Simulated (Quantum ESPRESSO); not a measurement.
# MgS (Niningerite): heat capacity C_V against temperature, fitted and tested on a withheld row

System: MgS (Niningerite), 1 Mg and 1 S in the cell, space group Fm-3m. Cell as run: a = 3.629, b = 3.629, c = 3.629 Å, angles 60.0, 60.0, 60.0°, 2 atoms. From the study “MgS (Niningerite): from the cell to the phonon bands”.

Method: DFT LDA, scalar-relativistic, plane waves, PseudoDojo norm-conserving pseudopotentials (Quantum ESPRESSO 7.5). Settings shared by all rows: cutoff 84 Ry, 8×8×8 k-mesh, fixed occupations, 4×4×4 q-mesh, acoustic sum rule “simple”, DOS mesh 15×15×15. These are harmonic frequencies at zero temperature: anharmonic shifts and linewidths and thermal expansion are left out.

Harmonic thermodynamic functions per atom, summed over the density of states scaled to three modes an atom; melting is ignored.

The table, with one value held back:

```
temperature (K)  heat capacity C_V (J/mol-atom/K)
              0                              0.00
             50                              2.77
            100                             11.24
            200                             19.77
            300                             22.41
            400                             23.47
            500                             23.98
            600                             24.27
            700                             24.45
            800                             24.56
            900                             24.64
           1000                                 ?
```

Q: Choose a law, fit it, and give the withheld heat capacity C_V (temperature = 1000 K).

**Law.** At high temperature the harmonic heat capacity approaches 3R as C_V = 3R (1 − Θ²/20T² + b/T⁴), a parabola in 1/T², with Θ the second-moment Debye temperature. Only rows above 0.85 × 3R are used. In symbols, C_V = c0 + c1 w + c2 w², w = 10⁴/T², with heat capacity C_V in J/mol-atom/K.

**Fit.** Least squares on 7 rows gives c0 = 24.9417, c1 = -24.6115 and c2 = 16.4645.

```
temperature (K)         w  computed     fit  computed − fit
            300   0.11111     22.41  22.410           0.000
            400    0.0625     23.47  23.468           0.002
            500      0.04     23.98  23.984          -0.004
            600  0.027778     24.27  24.271          -0.001
            700  0.020408     24.45  24.446           0.004
            800  0.015625     24.56  24.561          -0.001
            900  0.012346     24.64  24.640           0.000
```

The intercept, 24.94, stands against 3R = 24.94 J/(mol K). From the linear term, Θ = √(−20 × 10⁴ c1 / c0) = 444 K.

**Prediction.** At temperature = 1000 K, w = 0.01, so the law predicts 24.697 J/mol-atom/K. The computed value is 24.70 J/mol-atom/K, within one unit of its last digit of the prediction. The row lies beyond the fitted rows, so this is an extrapolation. The miss is of the size of the rounding of the printed values.

Measured cost of this study's runs, whether or not they are used above (LDA, MgS, 2 atoms, k-mesh 8×8×8, cutoff 84 Ry), on shared hosts:

| program | run | q-mesh | hardware | wall time |
| --- | --- | --- | --- | --- |
| Quantum ESPRESSO's pw.x | SCF | – | 4 MPI ranks of Intel Xeon Platinum 8559C (Emerald Rapids) | 5.4 s |
| Quantum ESPRESSO's ph.x | phonons by linear response | 4×4×4 | 4 MPI ranks of Intel Xeon Platinum 8559C (Emerald Rapids) | 27 min |
| Quantum ESPRESSO's matdyn.x | phonon density of states | 4×4×4 | 1 thread of Intel Xeon Platinum 8559C (Emerald Rapids) | 4.2 s |

Each time is that of one step. Some steps read the files of earlier runs, which need not all be listed here.

[Host names and launcher messages were left out of these logs when they were recorded.]

[Logs are printed without paths, hosts, clocks, repeated set-up lines and the standing remarks that a program may print on its own settings, such as how far it seeks lower states.]

[Hosts, paths, dates, database ids (printed as entryN), source tags and the programs' standing remarks are cut or masked in the printed files.]
